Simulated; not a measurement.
**Charge state −1 of N_C in C (Fd-3m)**

Wanted: the geometry of N_C at charge −1 in C (Fd-3m), and the states that it brings. We take a cell of 216 host atoms with 1 C taken out and 1 N put in.

Program: an electronic-structure code. Level of theory: plane-wave PAW DFT, PBEsol and HSE06; relaxation and single points of a defect supercell at fixed charge in a uniform background. Results are calculated unless marked as measured.

Most raw output is cut from this account.

## Step 1: The structure

The cell holds 216 atoms: 215 C and 1 N. Cell: a = 10.636 Å, b = 10.636 Å, c = 10.636 Å, α = 90.0°, β = 90.0°, γ = 90.0°. It derives from C (space group Fd-3m). Nearest the centre at fractional (0.417, 0.417, 0.417): N109 at 0.00 Å, C106 at 1.54 Å, C108 at 1.54 Å, C107 at 1.54 Å, C105 at 1.54 Å, C110 at 2.51 Å, C111 at 2.51 Å, C112 at 2.51 Å. The cell carries charge −1.

Known beforehand: the electronic dielectric constant, 5.86, and the static one, 5.86, computed on the host (DFPT, PBEsol).

The cell's shortest repeat is 10.6 Å.

## Step 2: Relaxing the atoms, PBEsol

Each atom starts 0.05 Å or so off its site in a random direction: a symmetric start keeps its symmetry, and would miss off-centre moves and Jahn–Teller distortions. Forces are taken at one point at (¼, ¼, ¼). The cell holds 1 electron more than the neutral one, with a uniform background that keeps it neutral on the whole.

Input file qm1.relax/input.yaml:

```yaml
crystal:
  lattice:
    - [3.5453777, 0.0, 0.0]
    - [0.0, 3.5453777, 0.0]
    - [0.0, 0.0, 3.5453777]
  atoms:
    - { symbol: C, position: [0.0, 0.0, 0.0] }
    - { symbol: C, position: [0.0, 0.5, 0.5] }
    - { symbol: C, position: [0.5, 0.0, 0.5] }
    - { symbol: C, position: [0.5, 0.5, 0.0] }
    - { symbol: C, position: [0.25, 0.25, 0.25] }
    - { symbol: C, position: [0.25, 0.75, 0.75] }
    - { symbol: C, position: [0.75, 0.25, 0.75] }
    - { symbol: C, position: [0.75, 0.75, 0.25] }
  supercell: [3, 3, 3]
  defects: [{ substitution: { at: 108, symbol: "N" } }]
total_charge: -1
basis:
  ecutwfc: 420
  xc_grid: 2
hamiltonian:
  xc: pbesol
  pseudopotentials: { kind: paw, paw: { folder: soft_1 }, xc_functional: pbe }
kpoints:
  mp_grid: { grid: [1, 1, 1], shift: [0.25, 0.25, 0.25] }
scf:
  occupations: { method: fixed }
  max_iter: 80
output:
  forces: true
  charged_corrections:
    epsilon: 5.86
    static_epsilon: 5.86
    defect_position: [0.416667, 0.416667, 0.416667]
relax:
  f_tol: 0.02
  max_steps: 60
  random_displacement: { amplitude: 0.05, seed: 11 }
checkpoint:
  write: "../qm1.relax.run"
  compress: false
  write_wavefunctions: true
  write_every: 100000
```

Run with:

```
$ dft run input.yaml --threads 32 --pin off --max-ram 84787MiB --backend cuda --events-out ev --progress --plain --runs-dir out --max-vram 78GiB
```

It took 18 s on 1 × NVIDIA GB200 with 32 threads of Arm Neoverse V2, shared host; peak memory 1.9 GiB; 91 s of CPU time.

The steps of the relaxation:

```csv
step,energy less that of the first step (eV),largest force component (eV/Å)
1,0.0000,3.5812
2,-9.6107,1.9444
3,-11.9275,0.3357
4,-11.9503,0.4715
5,-11.9822,3.3101
6,-12.0761,1.2662
7,-13.0717,1.0826
8,-13.1450,0.6014
9,-13.1367,0.5815
10,-13.1854,0.7214
11,-13.1980,0.1602
12,-13.1994,0.1381
13,-13.2008,0.0669
14,-13.2013,0.0070
15,-13.2013,0.0069
```

Relaxation step 9 was tried and not accepted.

The atoms that moved most (Å, from the sites as typed, ahead of the random displacement, the mean shift of all atoms taken out):

```csv
atom,dx,dy,dz,length
N109,0.196,-0.190,-0.191,0.333
C106,-0.171,0.164,0.164,0.288
C108,0.025,-0.062,-0.024,0.071
C107,0.025,-0.023,-0.062,0.071
C105,0.061,-0.023,-0.023,0.069
C110,-0.045,0.019,0.019,0.052
C39,-0.021,0.043,0.019,0.052
C40,-0.021,0.019,0.043,0.052
```

The largest force component ends at 0.0069 eV/Å, within the tolerance of 0.02 eV/Å. The energy fell by 13.20 eV, counted from the randomly displaced start.

Neighbours of N109 at the end:

```csv
atom,distance (Å)
C107,1.435
C108,1.435
C105,1.441
C106,2.157
C103,2.286
C88,2.287
C78,2.290
C112,2.496
C111,2.497
C102,2.499
C86,2.500
C31,2.503
C16,2.503
```

Among the bonds that opened: C106–N109 1.54 to 2.16 Å.

## Step 3: Single point on the relaxed structure

Defect states can disperse in a cell of this size, so the energy is taken again at a 2×2×2 shifted mesh, on the relaxed structure. This run also reports how far each state near the gap is spread.

The sampling is now a 2×2×2 shifted mesh.

Input file qm1.semi/input.yaml:

```yaml
crystal:
  checkpoint: "../qm1.relax.run"
  host: checkpoint
total_charge: -1
basis:
  ecutwfc: 420
  xc_grid: 2
hamiltonian:
  xc: pbesol
  pseudopotentials: { kind: paw, paw: { folder: soft_1 }, xc_functional: pbe }
kpoints:
  mp_grid: { grid: [2, 2, 2], shift: [0.5, 0.5, 0.5] }
scf:
  occupations: { method: fixed }
  max_iter: 80
output:
  forces: true
  charged_corrections:
    epsilon: 5.86
    static_epsilon: 5.86
    defect_position: [0.416667, 0.416667, 0.416667]
  eigenvalues: true
  eigenstates: { localisation: true }
checkpoint:
  read: "../qm1.relax.run"
  write: "../qm1.semi.run"
  compress: false
  write_wavefunctions: false
  write_every: 100000
```

Wall time 3.9 s (1 × NVIDIA GB200 with 32 threads); peak memory 1.7 GiB.

Under PBEsol at a 2×2×2 shifted mesh the largest force component on this structure is 0.14 eV/Å, so it isn't at rest in these settings.

States next to the filling edge at the first k-point, on the run's own zero (eigenstates.tsv). The participation number counts the atoms that a state is spread over, of 216; bands count from 0.

```csv
spin,band,energy (eV),occupation,participation,largest share on,share
both,427,12.720,2.00,144.5,C141,0.02
both,428,12.745,2.00,176.8,C39,0.01
both,429,13.009,2.00,91.2,N109,0.08
both,430,13.283,2.00,209.4,C116,0.01
both,431,13.565,2.00,26.4,N109,0.17
both,432,17.037,2.00,6.1,C106,0.38
both,433,18.131,0.00,206.7,C146,0.01
both,434,18.142,0.00,198.6,C147,0.01
both,435,18.171,0.00,204.1,C149,0.01
both,436,18.251,0.00,170.0,C165,0.01
both,437,18.266,0.00,182.7,C167,0.01
```

Under PBEsol at the first k-point of a 2×2×2 shifted mesh, the highest filled state is spread over 6 of 216 atoms, and the lowest empty one, 1.09 eV above it, is spread over 207 of 216 atoms.

## Step 4: Relaxation, HSE06

A change of functional changes the forces, most of all where a carrier localises, so the structure is relaxed again under HSE06.

The sampling is now the zone centre alone.

Input file qm1.hrelax/input.yaml:

```yaml
crystal:
  checkpoint: "../qm1.relax.run"
  host: checkpoint
total_charge: -1
basis:
  ecutwfc: 420
  xc_grid: 2
hamiltonian:
  xc: hse06
  pseudopotentials: { kind: paw, paw: { folder: soft_1 } }
kpoints:
  mp_grid: { grid: [1, 1, 1] }
scf:
  occupations: { method: fixed }
  max_iter: 80
output:
  forces: true
  charged_corrections:
    epsilon: 5.86
    static_epsilon: 5.86
    defect_position: [0.416667, 0.416667, 0.416667]
relax:
  f_tol: 0.02
  max_steps: 40
  escape_saddle: false
checkpoint:
  read: "../qm1.relax.run"
  write: "../qm1.hrelax.run"
  compress: false
  write_wavefunctions: true
  write_every: 100000
```

Wall time 24 s (1 × NVIDIA GB200 with 32 threads); peak memory 2.5 GiB.

Relaxation path:

```csv
step,energy less that of the first step (eV),largest force component (eV/Å)
1,0.0000,0.2583
2,-0.0046,0.1084
3,-0.0053,0.0470
4,-0.0055,0.0069
```

The run keeps the 2 symmetry operations that it works with, so distortions that break them were not tested.

The atoms that moved most (Å):

```csv
atom,dx,dy,dz,length
N109,0.003,-0.009,-0.009,0.013
C106,0.001,0.006,0.006,0.008
```

The largest force component ends at 0.0069 eV/Å, within the tolerance of 0.02 eV/Å. The energy fell by 0.01 eV.

Neighbours of N109 at the end:

```csv
atom,distance (Å)
C107,1.434
C108,1.434
C105,1.434
C106,2.175
C88,2.280
C78,2.280
C103,2.280
C111,2.500
C112,2.500
C86,2.500
C16,2.500
C31,2.500
C102,2.500
```

## Step 5: Single point

This run also reports how far each state near the gap is spread.

Input file qm1.hyb/input.yaml:

```yaml
crystal:
  checkpoint: "../qm1.hrelax.run"
  host: checkpoint
total_charge: -1
basis:
  ecutwfc: 420
  xc_grid: 2
hamiltonian:
  xc: hse06
  pseudopotentials: { kind: paw, paw: { folder: soft_1 } }
kpoints:
  mp_grid: { grid: [1, 1, 1] }
scf:
  occupations: { method: fixed }
  max_iter: 80
output:
  forces: true
  charged_corrections:
    epsilon: 5.86
    static_epsilon: 5.86
    defect_position: [0.416667, 0.416667, 0.416667]
  eigenvalues: true
  eigenstates: { localisation: true }
checkpoint:
  read: "../qm1.hrelax.run"
  write: "../qm1.hyb.run"
  compress: false
  write_wavefunctions: false
  write_every: 100000
```

It took 7.9 s on 1 × NVIDIA GB200 with 32 threads; peak memory 2.5 GiB; 36 s of CPU time.

Under HSE06 at the zone centre alone, the highest filled state is spread over 5 of 216 atoms, and the lowest empty one, 1.75 eV above it, is spread over 200 of 216 atoms.

## Step 6: Single point

The energy is taken again at one point at (¼, ¼, ¼), on the same structure.

The sampling is now one point at (¼, ¼, ¼).

qm1.hybq/input.yaml, as its differences from qm1.hyb/input.yaml of step 5:

```diff
@@ -11,3 +11,3 @@
 kpoints:
-  mp_grid: { grid: [1, 1, 1] }
+  mp_grid: { grid: [1, 1, 1], shift: [0.25, 0.25, 0.25] }
 scf:
@@ -22,6 +22,5 @@
   eigenvalues: true
-  eigenstates: { localisation: true }
 checkpoint:
   read: "../qm1.hrelax.run"
-  write: "../qm1.hyb.run"
+  write: "../qm1.hybq.run"
   compress: false
```

Run time: 16 s. Hardware: 1 × NVIDIA GB200 with 32 threads; peak memory 4.7 GiB.

Under HSE06 at one point at (¼, ¼, ¼) the largest force component on this structure is 0.34 eV/Å, so it isn't at rest in these settings. Filled and empty levels lie 2.03 eV apart.

From the caveats of place-levels on the HSE06 run of this state at one point at (¼, ¼, ¼), each cut to its opening words:

- charge −1: how wide its charge is, is not read beside other atoms or cores, and a band state would take no correction

## Step 7: Summary of results

| Quantity | Value |
| --- | --- |
| charge | −1 |
| total moment | none, the run has no spin polarisation |
| energy gained in the first finished relaxation of this state as set up | 13.20 eV, from the randomly displaced start |
| largest displacement from the ideal sites (HSE06) | 0.35 Å, counted against the far atoms |
| neighbours of N109 (HSE06) | C 1.43, C 1.43, C 1.43, C 2.17, C 2.28, C 2.28, C 2.28 Å |
| correction by place-levels, image charge and alignment (HSE06) | 0.32 eV |
| move of N109 off its site | 0.35 Å |
| highest filled state at the first k-point (PBEsol, 2×2×2 shifted mesh) | spread over 6 of 216 atoms |
| lowest empty state at the first k-point (PBEsol, 2×2×2 shifted mesh) | 1.09 eV above it, spread over 207 of 216 atoms |
| highest filled state at the first k-point (HSE06, zone centre alone) | spread over 5 of 216 atoms |
| lowest empty state at the first k-point (HSE06, zone centre alone) | 1.75 eV above it, spread over 200 of 216 atoms |

What this shows: At charge −1 the cell relaxes by 13.20 eV from its start (a figure that depends in part on that start) in its first finished relaxation; after the last one (HSE06) atoms stand up to 0.35 Å from the ideal sites; at the first k-point (PBEsol, 2×2×2 shifted mesh) the highest filled state is spread over 6 of 216 atoms and the lowest empty one lies 1.09 eV above it. place-levels (HSE06) holds charge −1 at 0 μB, and puts (0/−1) at 4.61 eV above the valence top, with a gap of 5.32 eV. The energy fell by 13.201 eV from the randomly displaced start; against the sites as typed, N109 ends farthest off, by 0.33 Å, once the mean shift is taken out. Under PBEsol at a 2×2×2 shifted mesh the largest force component on this structure is 0.14 eV/Å, so it isn't at rest in these settings. Under HSE06, from the first step to the last the energy fell by 0.005 eV, and the largest move was 0.013 Å (N109). What this leaves open (HSE06 results): no wide search over starts, one cell size, no temperature.

[Logs are printed without paths, hosts, clocks, repeated set-up lines and the standing remarks that a program may print on its own settings, such as how far it seeks lower states.]

[Hosts, paths, dates, database ids (printed as entryN), source tags and the programs' standing remarks are cut or masked in the printed files.]

[A defect's name tells the site on which it was built; relaxed atoms can leave that site.]

[For some hosts the program warned that the k-mesh of the response run may be too coarse for force constants and the static dielectric constant; such warnings are not shown here.]
